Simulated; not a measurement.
# Charge state +1 of V_O in SrO (Fm-3m)

One charge state (+1) of a vacancy in SrO (Fm-3m), run in a cell of 54 host atoms with 1 O taken out.

Main program and level: unnamed code; plane-wave PAW DFT, r2SCAN; relaxation and single points of a defect supercell at fixed charge in a uniform background.

### Step 1. Set-up

The cell holds 53 atoms: 27 Sr and 26 O. Cell: a = 10.618 Å, b = 10.618 Å, c = 10.618 Å, α = 60.0°, β = 60.0°, γ = 60.0°. It derives from SrO (space group Fm-3m). Nearest the centre at fractional (0.667, 0.667, 0.333): Sr27 at 2.50 Å, Sr31 at 2.50 Å, Sr43 at 2.50 Å, Sr33 at 2.50 Å, Sr49 at 2.50 Å, Sr45 at 2.50 Å, O36 at 3.54 Å, O48 at 3.54 Å. The cell carries charge +1.

Coordinates:

```xyz
53
Lattice="0.0000 7.5082 7.5082 7.5082 0.0000 7.5082 7.5082 7.5082 0.0000" Properties=species:S:1:pos:R:3 pbc="T T T"
Sr    2.5027    2.5027    2.5027
O     0.0000    0.0000    0.0000
Sr    5.0055    5.0055    2.5027
O     2.5027    2.5027    0.0000
Sr    7.5082    7.5082    2.5027
O     5.0055    5.0055    0.0000
Sr    5.0055    2.5027    5.0055
O     2.5027    0.0000    2.5027
Sr    7.5082    5.0055    5.0055
O     5.0055    2.5027    2.5027
Sr   10.0109    7.5082    5.0055
O     7.5082    5.0055    2.5027
Sr    7.5082    2.5027    7.5082
O     5.0055    0.0000    5.0055
Sr   10.0109    5.0055    7.5082
O     7.5082    2.5027    5.0055
Sr   12.5137    7.5082    7.5082
O    10.0109    5.0055    5.0055
Sr    2.5027    5.0055    5.0055
O     0.0000    2.5027    2.5027
Sr    5.0055    7.5082    5.0055
O     2.5027    5.0055    2.5027
Sr    7.5082   10.0109    5.0055
O     5.0055    7.5082    2.5027
Sr    5.0055    5.0055    7.5082
O     2.5027    2.5027    5.0055
Sr    7.5082    7.5082    7.5082
O     5.0055    5.0055    5.0055
Sr   10.0109   10.0109    7.5082
O     7.5082    7.5082    5.0055
Sr    7.5082    5.0055   10.0109
O     5.0055    2.5027    7.5082
Sr   10.0109    7.5082   10.0109
O     7.5082    5.0055    7.5082
Sr   12.5137   10.0109   10.0109
O    10.0109    7.5082    7.5082
Sr    2.5027    7.5082    7.5082
O     0.0000    5.0055    5.0055
Sr    5.0055   10.0109    7.5082
O     2.5027    7.5082    5.0055
Sr    7.5082   12.5137    7.5082
O     5.0055   10.0109    5.0055
Sr    5.0055    7.5082   10.0109
O     2.5027    5.0055    7.5082
Sr    7.5082   10.0109   10.0109
O     5.0055    7.5082    7.5082
Sr   10.0109   12.5137   10.0109
O     7.5082   10.0109    7.5082
Sr    7.5082    7.5082   12.5137
O     5.0055    5.0055   10.0109
Sr   10.0109   10.0109   12.5137
Sr   12.5137   12.5137   12.5137
O    10.0109   10.0109   10.0109
```

Screening for the image-charge correction: ε∞ = 3.86, ε0 = 21.43, computed on the host (DFPT, PBEsol, on the r2SCAN cell), and a cell off the functional's own equilibrium shifts the ionic part.

The relaxed host is scaled by −3.0 % along all axes; the dielectric constants are those of the unstrained host.

The cell's shortest repeat is 10.6 Å.

Spin is on, and the cell's moment is fixed at 1 μB.

### Step 2. Relaxing the atoms, r2SCAN

Random displacements of about 0.05 Å break the site symmetry at the start, so that the relaxation can reach a distorted minimum if there is one. Forces are taken at one point at (¼, ¼, ¼). The cell holds 1 electron fewer than the neutral one, with a uniform background that keeps it neutral on the whole. The electron count is odd, so at least one spin is unpaired; this run locks the moment at 1 μB.

qp1_M1.relax/input.yaml reads:

```yaml
crystal:
  lattice:
    - [0.0, 2.5027319, 2.5027319]
    - [2.5027319, 0.0, 2.5027319]
    - [2.5027319, 2.5027319, 0.0]
  atoms:
    - { symbol: Sr, position: [0.5, 0.5, 0.5] }
    - { symbol: O, position: [0.0, 0.0, 0.0] }
  supercell: [3, 3, 3]
  defects: [{ vacancy: 51 }]
total_charge: 1
basis:
  ecutwfc: 500
  xc_grid: 2
hamiltonian:
  xc: r2scan
  pseudopotentials: { kind: paw, paw: { folder: soft_1 } }
kpoints:
  mp_grid: { grid: [1, 1, 1], shift: [0.25, 0.25, 0.25] }
magnetization:
  spin_polarized: true
  initial_magnetization: 1
  spin_locking: { lock_magnetization: hard }
scf:
  occupations: { method: fixed }
  max_iter: 60
output:
  forces: true
  charged_corrections: { epsilon: 3.86, static_epsilon: 21.43 }
relax:
  f_tol: 0.02
  max_steps: 80
  random_displacement: { amplitude: 0.05, seed: 1547 }
checkpoint:
  write: "../qp1_M1.relax.run"
  compress: false
  write_wavefunctions: true
  write_every: 100000
```

Started as:

```console
> dft run input.yaml --threads 4 --pin off --max-ram 15073MiB --backend cpu --events-out ev --progress --plain --runs-dir out
```

Numbers of over 12 decimals in the logs are rounded to 6 here.

The program printed:

```text
[... repeated set-up lines and file paths are left out, and long positions are rounded to six places ...]
Warning: This run holds its total moment fixed (magnetization.spin_locking.lock_magnetization: hard) and mixes its density by anderson or broyden (scf.mixing.algorithm, typed or taken by auto). [...]
Engine: dft, aarch64-unknown-linux-gnu
Pseudopotentials: kind: paw
Pseudopotential: Sr, paw, valence charge 10, recommended cutoff 500 eV (meta_gga), soft_1/Sr.paw
Pseudopotential: O, paw, valence charge 6, recommended cutoff 500 eV (meta_gga), soft_1/O.paw
Functional definition: r2SCAN
  parameter k0 = 0.174
  parameter k1 = 0.065
  parameter a1 = 4.9479
  exchange = r2scan_x(k0 = k0, k1 = k1, a1 = a1)
  correlation = r2scan_c
Crystal: 53 atoms, lattice volume = 846.519 Å³
Basis set: ecut = 500 eV, 21595 PW (Γ), exchange–correlation on 160×160×160 points (8 copies of the dense FFT grid, shifted against one another)
Bands: 266, of which v1, the nominal top of the filled ones, is band 213 counted from 1 (212 counted from 0)
Symmetry: 1 space group operations
k-points: 1
Non-local potential: Sr, projectors of the file, l = 0: 3, l = 1: 2, l = 2: 2
Non-local potential: O, projectors of the file, l = 0: 2, l = 1: 2, l = 2: 1
PAW form: soft (Blöchl's): semilocal exchange-correlation on the pseudo side does not see the compensation charge
PAW frozen core: Sr, regenerated for the run's functional (the file was generated under x = pbe(κ = 0.804, μ = 0.219515), c = pbe(β = 0.066725))
PAW frozen core: O, regenerated for the run's functional (the file was generated under x = pbe(κ = 0.804, μ = 0.219515), c = pbe(β = 0.066725))
PAW one-centre angular grid: Sr, 302 points (default); XC on 160 Gauss nodes
PAW one-centre angular grid: O, 302 points (default); XC on 160 Gauss nodes
Initial density: superposition of atomic densities (chi_scale 0.1, normalization cell, long waves kept (reshape's long-wave potential 0.30 eV rms))
Starting moments: Σ|m| = 1 μB on 53 of 53 sites
Initial wavefunctions: pseudopotential atomic-orbital guess
Functional: x = r2scan, c = r2scan; τ floored in thin density (d = 2e-4 eV/Å³)
SCF iter   1: F=—  HF=-110864.212363 eV  |F-HF|=—  |Δ(HF+E_count)|=         —  Δρ=3.48e-2 (↑3.48e-2 ↓3.47e-2)  dr2=3.42e1  dr2_τ=5.19e-1  dr2_m=5.46e-2  M=1.000 μB ∫|m|=1.077 μB  β_m=1.20  ethr=3.10e-3  ⟨swp⟩=14.0  Hψ=2874  notcnv=0  defer=102
preconditioner: auto → Resta (q_TF=auto, 2.432 Å⁻¹)  ε∞=3.3  [insulator: Δε(μ)=0.897 eV  Ē_g=16.337 eV  n_scr=180 (ndim 8)  ℏωp=24.6 eV  f_vac=0.000  ε∞_Penn≈3.3]
spin=Collinear: Resta preconditioning applied to the charge; magnetization (m = ρ↑ − ρ↓) channel mixes plain (no charge-response kernel on spin).
SCF iter   2: F=—  HF=-110864.344401 eV  |F-HF|=—  |Δ(HF+E_count)|=   1.32e-1  Δρ=1.66e-2 (↑1.66e-2 ↓1.65e-2)  dr2=9.48e0  dr2_τ=1.43e-1  dr2_m=3.16e-3  M=1.000 μB ∫|m|=1.143 μB  β_m=1.20  ethr=3.10e-3  ⟨swp⟩=5.0  Hψ=1133  notcnv=0  defer=99  κ⁻¹=1.0e0(r=1)
SCF iter   3: F=—  HF=-110864.933174 eV  |F-HF|=—  |Δ(HF+E_count)|=   5.89e-1  Δρ=1.07e-2 (↑1.07e-2 ↓1.07e-2)  dr2=4.43e0  dr2_τ=4.31e-2  dr2_m=2.41e-4  M=1.000 μB ∫|m|=1.107 μB  β_m=1.20  ethr=2.23e-3  ⟨swp⟩=3.0  Hψ=525  notcnv=0  defer=100  κ⁻¹=4.6e-2(r=2)
SCF iter   4: F=—  HF=-110866.150489 eV  |F-HF|=—  |Δ(HF+E_count)|=    1.22e0  Δρ=3.41e-3 (↑3.41e-3 ↓3.36e-3)  dr2=3.82e-1  dr2_τ=4.48e-3  dr2_m=6.22e-4  M=1.000 μB ∫|m|=1.078 μB  β_m=1.20  ethr=1.04e-3  ⟨swp⟩=4.5  Hψ=1217  notcnv=0  defer=102  κ⁻¹=9.2e-3(r=3)
SCF iter   5: F=—  HF=-110866.206779 eV  |F-HF|=—  |Δ(HF+E_count)|=   5.63e-2  Δρ=2.04e-3 (↑1.98e-3 ↓2.04e-3)  dr2=8.78e-2  dr2_τ=1.60e-3  dr2_m=5.94e-5  M=1.000 μB ∫|m|=1.053 μB  β_m=1.20  ethr=8.99e-5  ⟨swp⟩=4.5  Hψ=794  notcnv=0  defer=103  κ⁻¹=1.0e-3(r=4)
SCF iter   6: F=—  HF=-110866.236658 eV  |F-HF|=—  |Δ(HF+E_count)|=   2.99e-2  Δρ=6.37e-4 (↑6.37e-4 ↓6.03e-4)  dr2=7.74e-3  dr2_τ=1.73e-4  dr2_m=1.51e-4  M=1.000 μB ∫|m|=1.048 μB  β_m=1.20  ethr=2.07e-5  ⟨swp⟩=4.0  Hψ=770  notcnv=0  defer=103  κ⁻¹=2.6e-4(r=5)
SCF iter   7: F=—  HF=-110866.241792 eV  |F-HF|=—  |Δ(HF+E_count)|=   5.13e-3  Δρ=2.16e-4 (↑2.11e-4 ↓2.16e-4)  dr2=9.39e-4  dr2_τ=2.49e-5  dr2_m=7.96e-6  M=1.000 μB ∫|m|=1.040 μB  β_m=1.20  ethr=1.82e-6  ⟨swp⟩=3.0  Hψ=909  notcnv=0  defer=103  κ⁻¹=4.6e-5(r=6)
SCF iter   8: F=—  HF=-110866.241982 eV  |F-HF|=—  |Δ(HF+E_count)|=   1.90e-4  Δρ=1.38e-4 (↑1.38e-4 ↓1.34e-4)  dr2=3.09e-4  dr2_τ=9.53e-6  dr2_m=1.78e-6  M=1.000 μB ∫|m|=1.041 μB  β_m=1.20  ethr=2.21e-7  ⟨swp⟩=2.5  Hψ=759  notcnv=0  defer=103  κ⁻¹=8.2e-6(r=7)
SCF iter   9: F=—  HF=-110866.242181 eV  |F-HF|=—  |Δ(HF+E_count)|=   1.98e-4  Δρ=4.71e-5 (↑4.16e-5 ↓4.71e-5)  dr2=2.63e-5  dr2_τ=1.09e-6  dr2_m=5.43e-7  M=1.000 μB ∫|m|=1.040 μB  β_m=1.20  ethr=7.27e-8  ⟨swp⟩=2.5  Hψ=759  notcnv=0  defer=103  κ⁻¹=1.1e-6(r=8)
SCF iter  10: F=-110866.242201 eV  HF=-110866.242197 eV  |F-HF|=4.09e-6  |Δ(HF+E_count)|=   1.66e-5  Δρ=2.44e-5 (↑2.44e-5 ↓2.41e-5)  dr2=9.99e-6  dr2_τ=3.00e-7  dr2_m=2.56e-8  M=1.000 μB ∫|m|=1.040 μB  ethr=2.35e-9  ⟨swp⟩=4.0  Hψ=1548  notcnv=0
SCF 1 converged in 10 iterations: F = -110866.242201 eV  dr2 = 9.99e-6
  greatest PAW one-centre occupation: 0.989 electrons in one spin orbital (limit 2), on the Sr atom at site 44 (counted from 0), in its partial waves of l = 0
relax step   1: F+E_penalty+E_count = -110866.24220121 eV  Δ(F+E_penalty+E_count) = +0.000e0 eV  max|allowed force component| = 1.559e0 eV/Å  Δτ_max = 0.0000 Å  (10 SCF iters, dr2 threshold 1.00e-5 eV, accepted)
[... the SCF cycles and remarks between the steps are left out from here to the last step ...]
relax step   2: F+E_penalty+E_count = -110866.90587245 eV  Δ(F+E_penalty+E_count) = -6.637e-1 eV  max|allowed force component| = 9.987e-1 eV/Å  Δτ_max = 0.1949 Å  (7 SCF iters, dr2 threshold 1.00e-4 eV, accepted)
relax step   3: F+E_penalty+E_count = -110867.20314488 eV  Δ(F+E_penalty+E_count) = -2.973e-1 eV  max|allowed force component| = 3.363e-2 eV/Å  Δτ_max = 0.0815 Å  (7 SCF iters, dr2 threshold 6.23e-5 eV, accepted)
relax step   4: F+E_penalty+E_count = -110867.20314723 eV  Δ(F+E_penalty+E_count) = -2.356e-6 eV  max|allowed force component| = 3.362e-2 eV/Å  Δτ_max = 0.0000 Å  (5 SCF iters, accepted)
SCF iter   1: F=—  HF=-110867.200870 eV  |F-HF|=—  |Δ(HF+E_count)|=         —  Δρ=1.85e-4 (↑1.85e-4 ↓1.80e-4)  dr2=7.20e-4  dr2_τ=3.29e-3  dr2_m=7.92e-7  M=1.000 μB ∫|m|=1.036 μB  β_m=1.20  ethr=4.44e-6  ⟨swp⟩=6.0  Hψ=1195  notcnv=0  defer=101
SCF iter   2: F=—  HF=-110867.202346 eV  |F-HF|=—  |Δ(HF+E_count)|=   1.48e-3  Δρ=1.17e-4 (↑1.16e-4 ↓1.17e-4)  dr2=3.32e-4  dr2_τ=5.97e-6  dr2_m=2.05e-8  M=1.000 μB ∫|m|=1.036 μB  β_m=1.20  ethr=1.69e-7  ⟨swp⟩=2.0  Hψ=999  notcnv=0  defer=101  κ⁻¹=1.0e0(r=1)
SCF iter   3: F=—  HF=-110867.202302 eV  |F-HF|=—  |Δ(HF+E_count)|=   4.43e-5  Δρ=6.65e-5 (↑6.65e-5 ↓6.63e-5)  dr2=1.08e-4  dr2_τ=2.06e-6  dr2_m=1.46e-8  M=1.000 μB ∫|m|=1.036 μB  β_m=1.20  ethr=7.82e-8  ⟨swp⟩=1.5  Hψ=439  notcnv=0  defer=100  κ⁻¹=1.9e-2(r=2)
SCF iter   4: F=—  HF=-110867.202291 eV  |F-HF|=—  |Δ(HF+E_count)|=   1.06e-5  Δρ=1.89e-5 (↑1.85e-5 ↓1.89e-5)  dr2=1.02e-5  dr2_τ=1.81e-7  dr2_m=3.27e-9  M=1.000 μB ∫|m|=1.036 μB  β_m=1.20  ethr=2.54e-8  ⟨swp⟩=3.0  Hψ=940  notcnv=0  defer=100  κ⁻¹=5.7e-4(r=3)
SCF iter   5: F=—  HF=-110867.204355 eV  |F-HF|=—  |Δ(HF+E_count)|=   2.06e-3  Δρ=1.28e-5 (↑1.28e-5 ↓1.27e-5)  dr2=4.84e-6  dr2_τ=6.55e-8  dr2_m=5.09e-10  M=1.000 μB ∫|m|=1.036 μB  β_m=1.20  ethr=2.41e-9  ⟨swp⟩=2.0  Hψ=440  notcnv=0  defer=95  κ⁻¹=3.5e-4(r=4)
SCF iter   6: F=—  HF=-110867.204356 eV  |F-HF|=—  |Δ(HF+E_count)|=   1.09e-6  Δρ=3.76e-6 (↑3.76e-6 ↓3.71e-6)  dr2=3.49e-7  dr2_τ=9.75e-9  dr2_m=1.72e-9  M=1.000 μB ∫|m|=1.036 μB  β_m=1.20  ethr=1.14e-9  ⟨swp⟩=2.0  Hψ=747  notcnv=0  defer=95  κ⁻¹=5.0e-5(r=5)
SCF iter   7: F=-110867.204356 eV  HF=-110867.204356 eV  |F-HF|=2.65e-8  |Δ(HF+E_count)|=   1.40e-7  Δρ=2.16e-6 (↑2.14e-6 ↓2.16e-6)  dr2=6.92e-8  dr2_τ=2.17e-9  dr2_m=7.30e-11  M=1.000 μB ∫|m|=1.036 μB  ethr=2.35e-11  ⟨swp⟩=4.5  Hψ=1710  notcnv=0
SCF 5 converged in 7 iterations: F = -110867.204356 eV  dr2 = 6.92e-8
relax step   5: F+E_penalty+E_count = -110867.20435647 eV  Δ(F+E_penalty+E_count) = -1.209e-3 eV  max|allowed force component| = 2.579e-3 eV/Å  Δτ_max = 0.0046 Å  (7 SCF iters, accepted)
NSCF: frozen V_eff on 1 k-points
the band table was solved once a step of the walk had ended and its energy, with any forces and stress, was formed, with the checks that follow a solve (2750 applications of the Hamiltonian). They found nothing against the state; [...]
iter 1 solved again at ethr=1.63e-11 eV; its pass at ethr=3.10e-3 eV (dr2=6.93e-8 eV) is discarded
SCF iter   1: F=—  HF=-110867.204356 eV  |F-HF|=—  |Δ(HF+E_count)|=         —  Δρ=2.16e-6 (↑2.14e-6 ↓2.16e-6)  dr2=6.91e-8  dr2_τ=2.17e-9  dr2_m=7.27e-11  M=1.000 μB ∫|m|=1.036 μB  β_m=1.20  ethr=1.63e-11  ⟨swp⟩=1.0  Hψ=1476  notcnv=0
SCF iter   2: F=-110867.204356 eV  HF=-110867.204356 eV  |F-HF|=1.94e-8  |Δ(HF+E_count)|=   1.46e-8  Δρ=1.55e-6 (↑1.55e-6 ↓1.55e-6)  dr2=3.73e-8  dr2_τ=1.15e-9  dr2_m=2.47e-12  M=1.000 μB ∫|m|=1.036 μB  ethr=1.63e-11  ⟨swp⟩=3.0  Hψ=1196  notcnv=0
SCF 6 converged in 2 iterations: F = -110867.204356 eV  dr2 = 3.73e-8
NSCF: frozen V_eff on 1 k-points
the band table was solved once a step of the walk had ended and its energy, with any forces and stress, was formed, with the checks that follow a solve (1892 applications of the Hamiltonian). They found nothing against the state; [...]
SCF converged after 2 iterations
Stability not checked: this state was not tested for a lower state beside it, because the mixer in use, unlike msr1, does not test its closes by its own steps (another_mixer; see scf.mixing.algorithm and scf.lower_state_search)
Magnetization: 1.0000 μB (213.0000 up, 212.0000 down)
Absolute magnetization: 1.0344 μB (∫|ρ↑−ρ↓|, with the PAW one-centre terms)
Spin contamination: 0.0010 ħ² per cell (⟨S²⟩ above its minimum at these occupations)
Per-site moments (μB) at R_I (Å): [(0.000216697, 1.030399), (0.00607184, 0.996842), (0.000216609, 1.030444), [... 50 left out ...]
Free energy (F): -110867.204356 eV
Harris-Foulkes:  -110867.204356 eV  (|F-HF|=1.94e-8)
Internal energy: -110867.204356 eV  (E = F + TS)
E sigma→0 (E₀):  -110867.204356 eV
Fermi energy:    10.431136 (↑ 10.431136, ↓ 8.443343) eV
--- Per-component energies (eV) ---
  E_band       = -1457.053756
  E_kinetic    = 10866.342223
  E_local      = -22993.144342  (includes V_loc(G=0)·N_el)
  E_nonlocal   = 7634.937769
  E_hartree    = 6164.780424
  E_xc         = -6376.843987
  E_vxc        = -7369.090181  (∫ρ·V_xc dr)
  E_paw        = -77503.988373  (= ΣΔE_a)
  E_vpaw       = -2343.394467  (= ΣTr[D̂ρ^β])
  E_aug_tail   = 0.006687  (compensation charges beyond the density's cutoff)
  E_vtau       = 417.728533  (kinetic-family band-sum trace: ∫τ·v_τ [+ j·A + Jᵃ·Aᵃ] dr)
  E_ewald      = -28654.521312
  E_core_change = -4.773447  (= ΣΔE_core)
  E_smearing   = -0.000000  (= −TS)
  E_closure    = 0.000000  (closes the sum)
  E_deformation_potential = 20.242910  (in the stress; not in F)
  Σ components = -110867.204356   (vs F -110867.204356, Δ=0.00e0)
--- Forces (eV/Å), atoms counted from 1 ---
  atom   1  Sr    -0.00001307     0.00088681     0.00055827
  atom   2  O     -0.00089237    -0.00246484    -0.00082856
  [... 24 atoms left out ...]
  atom  27  Sr     0.00172808    -0.00246405    -0.00021666
  [... 3 atoms left out ...]
  atom  31  Sr     0.00076992     0.00000574    -0.00224255
  [... 1 atom left out ...]
  atom  33  Sr    -0.00079726    -0.00002774    -0.00098189
  [... 2 atoms left out ...]
  atom  36  O     -0.00043271    -0.00009113    -0.00008244
  [... 3 atoms left out ...]
  atom  40  O      0.00072405    -0.00042052    -0.00247435
  [... 2 atoms left out ...]
  atom  43  Sr    -0.00161604    -0.00172194    -0.00083194
  [... 1 atom left out ...]
  atom  45  Sr     0.00126485     0.00112279     0.00141087
  [... 2 atoms left out ...]
  atom  48  O      0.00000610     0.00049001    -0.00098620
  atom  49  Sr     0.00211898     0.00245167     0.00187547
  [... 3 atoms left out ...]
  atom  53  O      0.00136161     0.00033460    -0.00008896
  max |Σ_I F_I| component: 1.58e-2 eV/Å
--- Charged-cell corrections in eV (Makov–Payne, q = +1.000 e, ε = 21.430) ---
  F (periodic)     = -110867.204356  (uncorrected; the corrections below are reported, never added to it)
  E_corr1          = +0.102579  (monopole, q²α_M/2εL)
  F Makov-Payne    = -110867.101777  (F + E_corr1; no measured alignment; for a localised charge, not one spread in a band: unchecked)
  no potential alignment in this run, which stands beside a crystal: run the host's input off dft write-host-input, and read the two finished runs by dft place-levels (neither reads a slab, a wire or a sheet, whose cell leaves a vacuum)
--- Band table (eV) ---
  k-point 0 ↑: bands = ["-24.6718", "-24.6167", "-24.6096", "-24.6093", [... 258 left out ...] "17.0924", "17.1622", "17.2373", "17.2756"]
  k-point 0 ↓: bands = ["-24.6439", "-24.5888", "-24.5803", "-24.5800", [... 258 left out ...] "17.1105", "17.2040", "17.2394", "17.2817"]
--- Relaxed structure (5 steps of the walk, 5 accepted, 0 SCFs on fresh bases) ---
  F+E_penalty+E_count = -110867.20435647 eV   max|allowed force component| = 2.579e-3 eV/Å
  atoms:
    - { symbol: Sr, position: [0.167257, 0.166384, 0.167128] }
    - { symbol: O, position: [0.000181, -0.000733, 8.596806805638273e-5] }
    [... 24 atoms left out ...]
    - { symbol: Sr, position: [0.495248, 0.494283, 0.504987] }
    [... 3 atoms left out ...]
    - { symbol: Sr, position: [0.495226, 0.838203, 0.161094] }
    [... 1 atom left out ...]
    - { symbol: Sr, position: [0.495359, 0.838380, 0.505127] }
    [... 2 atoms left out ...]
    - { symbol: O, position: [0.336613, 0.666337, 0.663737] }
    [... 3 atoms left out ...]
    - { symbol: O, position: [0.667313, -0.002958, 0.333136] }
    [... 2 atoms left out ...]
    - { symbol: Sr, position: [0.839090, 0.494324, 0.161137] }
    [... 1 atom left out ...]
    - { symbol: Sr, position: [0.839229, 0.494466, 0.505128] }
    [... 2 atoms left out ...]
    - { symbol: O, position: [0.667238, 0.335706, 0.663732] }
    - { symbol: Sr, position: [0.839227, 0.838361, 0.161207] }
    [... 3 atoms left out ...]
    - { symbol: O, position: [0.667297, 0.666405, 0.663768] }
```

Wall time 2.7 min (4 threads of Arm Neoverse V2, shared host); peak memory 3.5 GiB.

Relaxation path:

```csv
step,energy less that of the first step (eV),largest force component (eV/Å)
1,0.0000,1.5586
2,-0.6637,0.9987
3,-0.9609,0.0336
4,-0.9609,0.0336
5,-0.9622,0.0026
```

The atoms that moved most (Å, from the sites as typed, ahead of the random displacement, the mean shift of all atoms taken out):

```
atom      dx      dy      dz  length
Sr33   0.081   0.001   0.001   0.081
Sr27  -0.001  -0.001  -0.080   0.080
Sr31  -0.001  -0.080  -0.001   0.080
Sr45   0.001   0.080   0.001   0.080
Sr49   0.001   0.001   0.080   0.080
Sr43  -0.080  -0.001  -0.001   0.080
 O38   0.000   0.020  -0.021   0.029
 O10   0.021  -0.020   0.000   0.029
```

The largest force component ends at 0.0026 eV/Å, within the tolerance of 0.02 eV/Å. The energy fell by 0.96 eV, counted from the randomly displaced start.

Neighbours of the ideal centre at the end:

```csv
atom,distance (Å)
Sr33,2.579
Sr31,2.580
Sr27,2.581
Sr49,2.585
Sr45,2.586
Sr43,2.587
O22,3.506
O36,3.506
O34,3.509
O38,3.510
O40,3.510
O53,3.511
O48,3.511
O50,3.513
O46,3.514
O16,3.515
```

(Part 1 of 2 ends here.)

[Logs are printed without paths, hosts, clocks, repeated set-up lines and the standing remarks that a program may print on its own settings, such as how far it seeks lower states.]

[Hosts, paths, dates, database ids (printed as entryN), source tags and the programs' standing remarks are cut or masked in the printed files.]

[A defect's name tells the site on which it was built; relaxed atoms can leave that site.]

[For some hosts the program warned that the k-mesh of the response run may be too coarse for force constants and the static dielectric constant; such warnings are not shown here.]
